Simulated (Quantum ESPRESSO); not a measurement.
# ZnS (F-43m): converging a phonon run, part 2 of 4

Wanted: convergence of the phonon frequencies of ZnS (F-43m).

Quantum ESPRESSO 7.5; DFT LDA, scalar-relativistic, plane waves, PseudoDojo norm-conserving pseudopotentials.

So far. Step 2 (A first look): A gap of 1.9 eV opens on this mesh, so the crystal is taken as an insulator; the start stands at -4.4 GPa. Step 4 (Self-consistent run for the response): The cell stands at -0.001 GPa, close enough for phonons. The relaxed cell has a = 5.298 Å (conventional setting).

The database entry behind the starting cell differs from later determinations by our own check (about 0.1 % short), so it need not match the best structure at ambient conditions.

## Step 5: Zone-centre response

At q = 0 one unit cell holds all displacements; symmetry groups them into irreducible representations that are solved one by one. The response to a field gives ε∞ and the Born charges, which polar modes need.

Input file ph.in:

```
phonons
 &inputph
    prefix='x',
    outdir='./tmp',
    fildyn='g.dyn',
    tr2_ph=1.0d-18,
    epsil=.true.,
 /
0.000000000000 0.000000000000 0.000000000000
```

Launch:

```sh
$ OMP_NUM_THREADS=1 mpirun -n 8 ph.x -nk 8 -in ph.in > ph.out
```

What it wrote:

```text
[banners, grids, parts of the stress and lines that vanish by symmetry left out]
[banner, memory and clock lines left out]
Program PHONON v.7.5

     ./tmp/x.save/

     IMPORTANT: XC functional enforced from input :
     Exchange-correlation= PW
                           (   1   4   0   0   0   0   0)
     Any further DFT definition will be discarded
     Please, verify this is what you really want

     G-vector sticks info

     Reading collected, re-writing distributed wavefunctions in ./tmp/

     Number and degeneracy of irreps per q-point
       N         xq(1)         xq(2)         xq(3)   N irreps
       1   0.000000000   0.000000000   0.000000000       2
        3   3

     Calculation of q =    0.0000000   0.0000000   0.0000000

     phonons

     bravais-lattice index     =            2
     lattice parameter (alat)  =      10.0109  a.u.
     unit-cell volume          =     250.8150 (a.u.)^3
     number of atoms/cell      =            2
     number of atomic types    =            2
     kinetic-energy cut-off    =      92.0000  Ry
     charge density cut-off    =     368.0000  Ry
     convergence threshold     =      1.0E-18
     beta                      =       0.7000
     number of iterations used =            4
     Exchange-correlation= PW
                           (   1   4   0   0   0   0   0)

     celldm(1)=   10.01085  celldm(2)=    0.00000  celldm(3)=    0.00000
     celldm(4)=    0.00000  celldm(5)=    0.00000  celldm(6)=    0.00000

     crystal axes: (cart. coord. in units of alat)
               a(1) = ( -0.5000  0.0000  0.5000 )
               a(2) = (  0.0000  0.5000  0.5000 )
               a(3) = ( -0.5000  0.5000  0.0000 )

     reciprocal axes: (cart. coord. in units 2 pi/alat)
               b(1) = ( -1.0000 -1.0000  1.0000 )
               b(2) = (  1.0000  1.0000  1.0000 )
               b(3) = ( -1.0000  1.0000 -1.0000 )

     Atoms inside the unit cell:

     Cartesian axes

     site n.  atom      mass           positions (alat units)
        1  Zn     65.3800   tau(    1) = (   -0.25000    0.25000    0.25000  )
        2  S      32.0600   tau(    2) = (    0.00000    0.00000    0.00000  )

     Computing dynamical matrix for
                    q = (   0.0000000   0.0000000   0.0000000 )

     25 Sym.Ops. (with q -> -q+G )

     G cutoff =  934.1797  (  29939 G-vectors)     FFT grid: ( 45, 45, 45)
     number of k points=    29
                       cart. coord. in units 2pi/alat
        k(    1) = (   0.0000000   0.0000000   0.0000000), wk =   0.0039062
        k(    2) = (  -0.1250000   0.1250000  -0.1250000), wk =   0.0312500
        k(    3) = (  -0.2500000   0.2500000  -0.2500000), wk =   0.0312500
        [... further k-points left out ...]

     PseudoPot. # 1 for Zn read from file:
     ./pseudo/Zn.upf
     Pseudo is Norm-conserving + core correction, Zval = 20.0
     Using radial grid of 1296 points,  6 beta functions with:
                l(1) =   0
                l(2) =   0
                l(3) =   1
                l(4) =   1
                l(5) =   2
                l(6) =   2

     PseudoPot. # 2 for S  read from file:
     ./pseudo/S.upf
     Pseudo is Norm-conserving + core correction, Zval =  6.0
     Using radial grid of 1132 points,  6 beta functions with:
                l(1) =   0
                l(2) =   0
                l(3) =   1
                l(4) =   1
                l(5) =   2
                l(6) =   2

     Mode symmetry, T_d (-43m)  point group:

     Electric field:
     Dielectric constant
     Born effective charges as d Force / d E

     Atomic displacements:
     There are    2 irreducible representations

     Representation     1      3 modes -  To be done

     Representation     2      3 modes -  To be done

     Alpha used in Ewald sum =   2.8000

     Electric Fields Calculation

      iter #   1   av.it.:   8.6
      thresh= 1.000E-02 alpha_mix =  0.700 |ddv_scf|^2 =  6.632E-08

      iter #   2   av.it.:  17.7
      thresh= 2.575E-05 alpha_mix =  0.700 |ddv_scf|^2 =  6.641E-09

      iter #   3   av.it.:  17.1
      thresh= 8.149E-06 alpha_mix =  0.700 |ddv_scf|^2 =  5.321E-11

      iter #   4   av.it.:  17.7
      thresh= 7.294E-07 alpha_mix =  0.700 |ddv_scf|^2 =  1.471E-12

      iter #   5   av.it.:  17.9
      thresh= 1.213E-07 alpha_mix =  0.700 |ddv_scf|^2 =  6.547E-14

      iter #   6   av.it.:  17.6
      thresh= 2.559E-08 alpha_mix =  0.700 |ddv_scf|^2 =  4.454E-16

      iter #   7   av.it.:  17.8
      thresh= 2.110E-09 alpha_mix =  0.700 |ddv_scf|^2 =  8.162E-18

      iter #   8   av.it.:  18.5
      thresh= 2.857E-10 alpha_mix =  0.700 |ddv_scf|^2 =  3.783E-20

     End of electric fields calculation

          Dielectric constant in cartesian axis

          (       6.348392085      -0.000000000      -0.000000000 )
          (      -0.000000000       6.348392085       0.000000000 )
          (      -0.000000000      -0.000000000       6.348392085 )

          Effective charges (d Force / dE) in cartesian axis without acoustic sum rule applied (asr)

           atom    1  Zn    Mean Z*:        1.90971
      Ex  (        1.90971        0.00000        0.00000 )
      Ey  (        0.00000        1.90971        0.00000 )
      Ez  (        0.00000        0.00000        1.90971 )
           atom    2  S     Mean Z*:       -1.92898
      Ex  (       -1.92898        0.00000        0.00000 )
      Ey  (        0.00000       -1.92898       -0.00000 )
      Ez  (       -0.00000       -0.00000       -1.92898 )

          Effective charges Sum: Mean:       -0.01927
             -0.01927        0.00000        0.00000
              0.00000       -0.01927       -0.00000
              0.00000        0.00000       -0.01927

          Effective charges (d Force / dE) in cartesian axis with asr applied:
           atom    1  Zn    Mean Z*:        1.91935
      E*x (        1.91935        0.00000        0.00000 )
      E*y (        0.00000        1.91935        0.00000 )
      E*z (        0.00000        0.00000        1.91935 )
           atom    2  S     Mean Z*:       -1.91935
      E*x (       -1.91935       -0.00000       -0.00000 )
      E*y (       -0.00000       -1.91935       -0.00000 )
      E*z (       -0.00000       -0.00000       -1.91935 )

     Representation #   1 modes #   1   2   3

     Self-consistent Calculation

      iter #   1   av.it.:   8.7
      thresh= 1.000E-02 alpha_mix =  0.700 |ddv_scf|^2 =  1.126E-07

      iter #   2   av.it.:  17.7
      thresh= 3.355E-05 alpha_mix =  0.700 |ddv_scf|^2 =  1.152E-08

      iter #   3   av.it.:  17.5
      thresh= 1.073E-05 alpha_mix =  0.700 |ddv_scf|^2 =  1.254E-10

      iter #   4   av.it.:  17.0
      thresh= 1.120E-06 alpha_mix =  0.700 |ddv_scf|^2 =  4.105E-13

      iter #   5   av.it.:  18.0
      thresh= 6.407E-08 alpha_mix =  0.700 |ddv_scf|^2 =  2.668E-15

      iter #   6   av.it.:  18.3
      thresh= 5.165E-09 alpha_mix =  0.700 |ddv_scf|^2 =  6.271E-17

[...]
End of self-consistent calculation

     Convergence has been achieved

     Representation #   2 modes #   4   5   6

     Self-consistent Calculation

[...]
iter #   3   av.it.:  18.2
      thresh= 8.696E-05 alpha_mix =  0.700 |ddv_scf|^2 =  2.724E-09

      iter #   4   av.it.:  18.4
      thresh= 5.219E-06 alpha_mix =  0.700 |ddv_scf|^2 =  2.191E-10

      iter #   5   av.it.:  18.4
      thresh= 1.480E-06 alpha_mix =  0.700 |ddv_scf|^2 =  1.183E-12

      iter #   6   av.it.:  19.0
      thresh= 1.088E-07 alpha_mix =  0.700 |ddv_scf|^2 =  3.803E-15

      iter #   7   av.it.:  18.5
      thresh= 6.167E-09 alpha_mix =  0.700 |ddv_scf|^2 =  1.855E-16

      iter #   8   av.it.:  18.7
      thresh= 1.362E-09 alpha_mix =  0.700 |ddv_scf|^2 =  1.879E-18

      iter #   9   av.it.:  18.4
      thresh= 1.371E-10 alpha_mix =  0.700 |ddv_scf|^2 =  1.232E-20

     End of self-consistent calculation

     Convergence has been achieved

     Number of q in the star =    1
     List of q in the star:
          1   0.000000000   0.000000000   0.000000000

          Dielectric constant in cartesian axis

          (       6.348392085      -0.000000000      -0.000000000 )
          (      -0.000000000       6.348392085       0.000000000 )
          (      -0.000000000      -0.000000000       6.348392085 )

          Effective charges (d Force / dE) in cartesian axis without acoustic sum rule applied (asr)

           atom    1  Zn    Mean Z*:        1.90971
      Ex  (        1.90971        0.00000        0.00000 )
      Ey  (        0.00000        1.90971        0.00000 )
      Ez  (        0.00000        0.00000        1.90971 )
           atom    2  S     Mean Z*:       -1.92898
      Ex  (       -1.92898        0.00000        0.00000 )
      Ey  (        0.00000       -1.92898       -0.00000 )
      Ez  (       -0.00000       -0.00000       -1.92898 )

          Effective charges Sum: Mean:       -0.01927
             -0.01927        0.00000        0.00000
              0.00000       -0.01927       -0.00000
              0.00000        0.00000       -0.01927

          Effective charges (d Force / dE) in cartesian axis with asr applied:
           atom    1  Zn    Mean Z*:        1.91935
      E*x (        1.91935        0.00000        0.00000 )
      E*y (        0.00000        1.91935        0.00000 )
      E*z (        0.00000        0.00000        1.91935 )
           atom    2  S     Mean Z*:       -1.91935
      E*x (       -1.91935       -0.00000       -0.00000 )
      E*y (       -0.00000       -1.91935       -0.00000 )
      E*z (       -0.00000       -0.00000       -1.91935 )

     Diagonalizing the dynamical matrix

     q = (    0.000000000   0.000000000   0.000000000 )

 **************************************************************************
     freq (    1) =       0.088596 [THz] =       2.955241 [cm-1]
     freq (    2) =       0.088596 [THz] =       2.955241 [cm-1]
     freq (    3) =       0.088596 [THz] =       2.955241 [cm-1]
     freq (    4) =       8.729692 [THz] =     291.191171 [cm-1]
     freq (    5) =       8.729692 [THz] =     291.191171 [cm-1]
     freq (    6) =       8.729692 [THz] =     291.191171 [cm-1]
 **************************************************************************

     Mode symmetry, T_d (-43m)  point group:

     freq (   1-   3) =          3.0  [cm-1]   --> T_2  G_15 P_4   I+R
     freq (   4-   6) =        291.2  [cm-1]   --> T_2  G_15 P_4   I+R
```

It took 2.1 min on 8 MPI ranks of Arm Neoverse V2, shared host; 17 min of CPU time.

This step gave:

```
miss of the charge sum rule                                       : 0.01927 e
largest acoustic frequency at the zone centre before the sum rule : 2.96 cm⁻¹
highest optical zone-centre mode (no LO-TO term)                  : 291.2 cm⁻¹
lowest optical zone-centre mode                                   : 291.2 cm⁻¹
mean high-frequency dielectric constant                           : 6.348
largest Born charge in size (third of the trace)                  : 1.929 e
```

Born charge (rows field, columns displacement), before the sum rule (e), principal values of the symmetric part by kind of site:

| atom | atoms with these values | low | middle | high | mean |
| --- | --- | --- | --- | --- | --- |
| Zn1 | 1 | 1.91 | 1.91 | 1.91 | 1.91 |
| S2 | 1 | -1.93 | -1.93 | -1.93 | -1.93 |

In full for Zn1:

```
1.91 0.00 0.00
0.00 1.91 0.00
0.00 0.00 1.91
```

High-frequency dielectric tensor:

```
6.35 0.00 0.00
0.00 6.35 0.00
0.00 0.00 6.35
```

The acoustic modes at Γ come out as far as 3.0 cm⁻¹ from zero, where they should vanish, a small numerical error; the Born charges miss their sum rule by 0.019 e, which is good.

## Step 6: Modes with the sum rule

A rigid shift of the crystal must cost nothing, but grids and finite bases break this; the acoustic sum rule is imposed before the matrix is diagonalised again. With Born charges the intensities follow, and the static dielectric tensor.

Input file dynmat.in:

```
 &input
    fildyn='g.dyn',
    asr='simple',
    fileig='dynmat.eig',
    lperm=.true.,
 /
```

Launch:

```sh
$ dynmat.x -in dynmat.in > dynmat.out
```

What it wrote:

```text
[banner, memory and clock lines left out]
Program DYNMAT v.7.5

     Reading Dynamical Matrix from file g.dyn
     ...Force constants read
     ...epsilon and Z* read
     A direction for q was not specified:TO-LO splitting will be absent

     Polarizability (A^3 units)
     multiply by 0.359351 for Clausius-Mossotti correction
        15.818682   -0.000000   -0.000000
        -0.000000   15.818682   -0.000000
        -0.000000    0.000000   15.818682

     IR activities are in (D/A)^2/amu units

# mode   [cm-1]    [THz]      IR
    1     -0.00   -0.0000    0.0000
    2      0.00    0.0000    0.0000
    3      0.00    0.0000    0.0000
    4    291.19    8.7295    3.9510
    5    291.19    8.7295    3.9510
    6    291.19    8.7295    3.9510

Electronic dielectric permittivity tensor (relative, adimensional)
         6.348392   -0.000000   -0.000000
        -0.000000    6.348392   -0.000000
        -0.000000    0.000000    6.348392

 ... with zone-center polar mode contributions
         9.022401   -0.000000    0.000000
        -0.000000    9.022401   -0.000000
         0.000000   -0.000000    9.022401
```

Elapsed: 0.45 s, on 1 thread.

This step gave:

| Item | Value |
| --- | --- |
| mean static dielectric constant | 9.022 |

Unit eigenvectors of the mass-weighted matrix after the sum rule; no LO-TO term. Modes at Γ, with each element's share of the kinetic energy:

| mode | frequency (cm⁻¹) | symmetry | Zn % | S % |
| --- | --- | --- | --- | --- |
| 1 | 0.0 | acoustic | 67 | 33 |
| 2 | 0.0 | acoustic | 67 | 33 |
| 3 | 0.0 | acoustic | 67 | 33 |
| 4 | 291.2 | T2 | 33 | 67 |
| 5 | 291.2 | T2 | 33 | 67 |
| 6 | 291.2 | T2 | 33 | 67 |

Displacements in mode 6 (291.2 cm⁻¹), the largest set to 1:
```
Zn1  0.00  0.00 -0.49
S2   0.00  0.00  1.00
```

Degenerate modes summed, no LO-TO term. Infrared lines, with heights relative to the strongest:

| position (cm⁻¹) | lines merged | label | IR intensity, relative |
| --- | --- | --- | --- |
| 291 | 3 | T2 | 100 |

Static dielectric tensor (ions relaxed, fixed cell):

```
9.02 0.00 0.00
0.00 9.02 0.00
0.00 0.00 9.02
```

The rule moves no optical mode by more than 0.1 cm⁻¹.

## Step 7: The LO-TO splitting (1 0 0)

A longitudinal polar mode sets up a macroscopic field that stiffens it; the term hangs on the direction from which q goes to zero.

Input file dynmat.in:

```
 &input
    fildyn='g.dyn',
    asr='simple',
    fileig='dynmat.eig',
    q(1)=1.0,
    q(2)=0.0,
    q(3)=0.0,
 /
```

Launch:

```sh
$ dynmat.x -in dynmat.in > dynmat.out
```

What it wrote:

```text
[banner, memory and clock lines left out]
Program DYNMAT v.7.5

     Reading Dynamical Matrix from file g.dyn
     ...Force constants read
     ...epsilon and Z* read

     Polarizability (A^3 units)
     multiply by 0.359351 for Clausius-Mossotti correction
        15.818682   -0.000000   -0.000000
        -0.000000   15.818682   -0.000000
        -0.000000    0.000000   15.818682

     IR activities are in (D/A)^2/amu units

# mode   [cm-1]    [THz]      IR
    1     -0.00   -0.0000    0.0000
    2     -0.00   -0.0000    0.0000
    3      0.00    0.0000    0.0000
    4    291.19    8.7295    3.9510
    5    291.19    8.7295    3.9510
    6    347.13   10.4068    3.9510
```

Elapsed: 0.45 s, on 1 thread.

Read from the output:

```yaml
highest_mode_moved_by_the_lo_to_term: 347.1 cm⁻¹
```

Zone-centre frequencies as printed; negative means imaginary. Modes:

| mode | frequency (cm⁻¹) |
| --- | --- |
| 1 | 0 |
| 2 | 0 |
| 3 | 0 |
| 4 | 291.2 |
| 5 | 291.2 |
| 6 | 347.1 |

The field moves one mode, from 291 to 347 cm⁻¹; the others stay.

## Step 8: Ground state, k mesh 4×4×4

The response is a sum over the zone, so the k mesh is scanned at a fixed cell.

Input file scf.in:

```
 &control
    calculation='scf',
    prefix='x',
    outdir='./tmp',
    pseudo_dir='./pseudo',
    tprnfor=.true.,
    tstress=.true.,
 /
 &system
    ibrav=2,
    celldm(1)=10.01085497,
    nat=2,
    ntyp=2,
    ecutwfc=92.0,
    occupations='fixed',
    nbnd=15,
 /
 &electrons
    conv_thr=1.0d-12,
    mixing_beta=0.7,
    electron_maxstep=100,
 /
ATOMIC_SPECIES
 Zn     65.3800  Zn.upf
 S      32.0600  S.upf
ATOMIC_POSITIONS crystal
 Zn     0.250000000   0.250000000   0.250000000
 S      0.000000000   0.000000000   0.000000000
K_POINTS automatic
 4 4 4 0 0 0
```

Launch:

```sh
$ OMP_NUM_THREADS=1 mpirun -n 8 pw.x -nk 8 -in scf.in > scf.out
```

What it wrote:

```text
[banners, grids, parts of the stress and lines that vanish by symmetry left out]
[banner, memory and clock lines left out]
Program PWSCF v.7.5

[...]
kinetic-energy cutoff     =      92.0000  Ry
     charge density cutoff     =     368.0000  Ry
     scf convergence threshold =      1.0E-12
[...]
Exchange-correlation= SLA  PW   NOGX NOGC
                           (   1   4   0   0   0   0   0)
[...]
24 Sym. Ops. (no inversion) found
[...]
number of k points=     8
[...]
End of self-consistent calculation
[...]
highest occupied, lowest unoccupied level (ev):     7.9556   10.0642
!    total energy              =    -440.07645722 Ry
[...]
convergence has been achieved in  11 iterations
[...]
atom    1 type  1   force =     0.00000000    0.00000000    0.00000000
     atom    2 type  2   force =     0.00000000    0.00000000    0.00000000
     Total force =     0.000000     Total SCF correction =     0.000000
[...]
total   stress  (Ry/bohr**3)                   (kbar)     P=        3.81
[...]
XML data file, charge density, pseudopotentials, collected wavefunctions
```

The job ended after 2 s (8 MPI ranks; 16 s of CPU time).

## Step 9: Zone-centre response, k mesh 4×4×4

It starts from a fresh copy of the ground state of step 8.

ph.in: that of step 5 with these lines changed.

```diff
@@ -4,3 +4,3 @@
     outdir='./tmp',
-    fildyn='g.dyn',
+    fildyn='s.dyn',
     tr2_ph=1.0d-18,
```

Launch:

```sh
$ OMP_NUM_THREADS=1 mpirun -n 8 ph.x -nk 8 -in ph.in > ph.out
```

What it wrote:

```text
[banners, grids, parts of the stress and lines that vanish by symmetry left out]
[banner, memory and clock lines left out]
Program PHONON v.7.5

[...]
Exchange-correlation= PW
                           (   1   4   0   0   0   0   0)
[...]
kinetic-energy cut-off    =      92.0000  Ry
     charge density cut-off    =     368.0000  Ry
     convergence threshold     =      1.0E-18
[...]
Exchange-correlation= PW
                           (   1   4   0   0   0   0   0)
[...]
q = (   0.0000000   0.0000000   0.0000000 )
     25 Sym.Ops. (with q -> -q+G )
     G cutoff =  934.1797  (  29939 G-vectors)     FFT grid: ( 45, 45, 45)
     number of k points=     8
[...]
Mode symmetry, T_d (-43m)  point group:
[...]
Dielectric constant
[...]
End of electric fields calculation
          Dielectric constant in cartesian axis
          (       8.722031105      -0.000000000       0.000000000 )
[...]
Ey  (        0.00000        1.92452       -0.00000 )
      Ez  (        0.00000       -0.00000        1.92452 )
           atom    2  S     Mean Z*:       -2.61328
      Ex  (       -2.61328        0.00000        0.00000 )
      Ey  (        0.00000       -2.61328        0.00000 )
      Ez  (       -0.00000        0.00000       -2.61328 )
          Effective charges Sum: Mean:       -0.68876
[...]
Effective charges (d Force / dE) in cartesian axis with asr applied:
           atom    1  Zn    Mean Z*:        2.26890
[...]
atom    2  S     Mean Z*:       -2.26890
[...]
q = (    0.000000000   0.000000000   0.000000000 )
[...]
freq (    1) =       0.051146 [THz] =       1.706044 [cm-1]
     freq (    2) =       0.051146 [THz] =       1.706044 [cm-1]
     freq (    3) =       0.051146 [THz] =       1.706044 [cm-1]
     freq (    4) =       8.735781 [THz] =     291.394292 [cm-1]
     freq (    5) =       8.735781 [THz] =     291.394292 [cm-1]
     freq (    6) =       8.735781 [THz] =     291.394292 [cm-1]
[...]
Mode symmetry, T_d (-43m)  point group:
     freq (   1-   3) =          1.7  [cm-1]   --> T_2  G_15 P_4   I+R
     freq (   4-   6) =        291.4  [cm-1]   --> T_2  G_15 P_4   I+R
```

Elapsed: 34 s, on 8 MPI ranks.

## Step 10: Ground state, k mesh 6×6×6

scf.in: that of step 8 with these lines changed.

```diff
@@ -29,2 +29,2 @@
 K_POINTS automatic
- 4 4 4 0 0 0
+ 6 6 6 0 0 0
```

Launch:

```sh
$ OMP_NUM_THREADS=1 mpirun -n 8 pw.x -nk 8 -in scf.in > scf.out
```

What it wrote:

```text
[banners, grids, parts of the stress and lines that vanish by symmetry left out]
[banner, memory and clock lines left out]
Program PWSCF v.7.5

[...]
kinetic-energy cutoff     =      92.0000  Ry
     charge density cutoff     =     368.0000  Ry
     scf convergence threshold =      1.0E-12
[...]
Exchange-correlation= SLA  PW   NOGX NOGC
                           (   1   4   0   0   0   0   0)
[...]
24 Sym. Ops. (no inversion) found
[...]
number of k points=    16
[...]
End of self-consistent calculation
[...]
highest occupied, lowest unoccupied level (ev):     7.9305   10.0521
!    total energy              =    -440.08041623 Ry
[...]
convergence has been achieved in  10 iterations
[...]
atom    1 type  1   force =    -0.00000000   -0.00000000    0.00000000
     atom    2 type  2   force =     0.00000000    0.00000000   -0.00000000
     Total force =     0.000000     Total SCF correction =     0.000000
[...]
total   stress  (Ry/bohr**3)                   (kbar)     P=        0.23
[...]
XML data file, charge density, pseudopotentials, collected wavefunctions
```

The job ended after 2.8 s (8 MPI ranks).

(Continued in part 3 of 4.)

[Host names and launcher messages were left out of these logs when they were recorded.]

[Logs are printed without paths, hosts, clocks, repeated set-up lines and the standing remarks that a program may print on its own settings, such as how far it seeks lower states.]

[Hosts, paths, dates, database ids (printed as entryN), source tags and the programs' standing remarks are cut or masked in the printed files.]
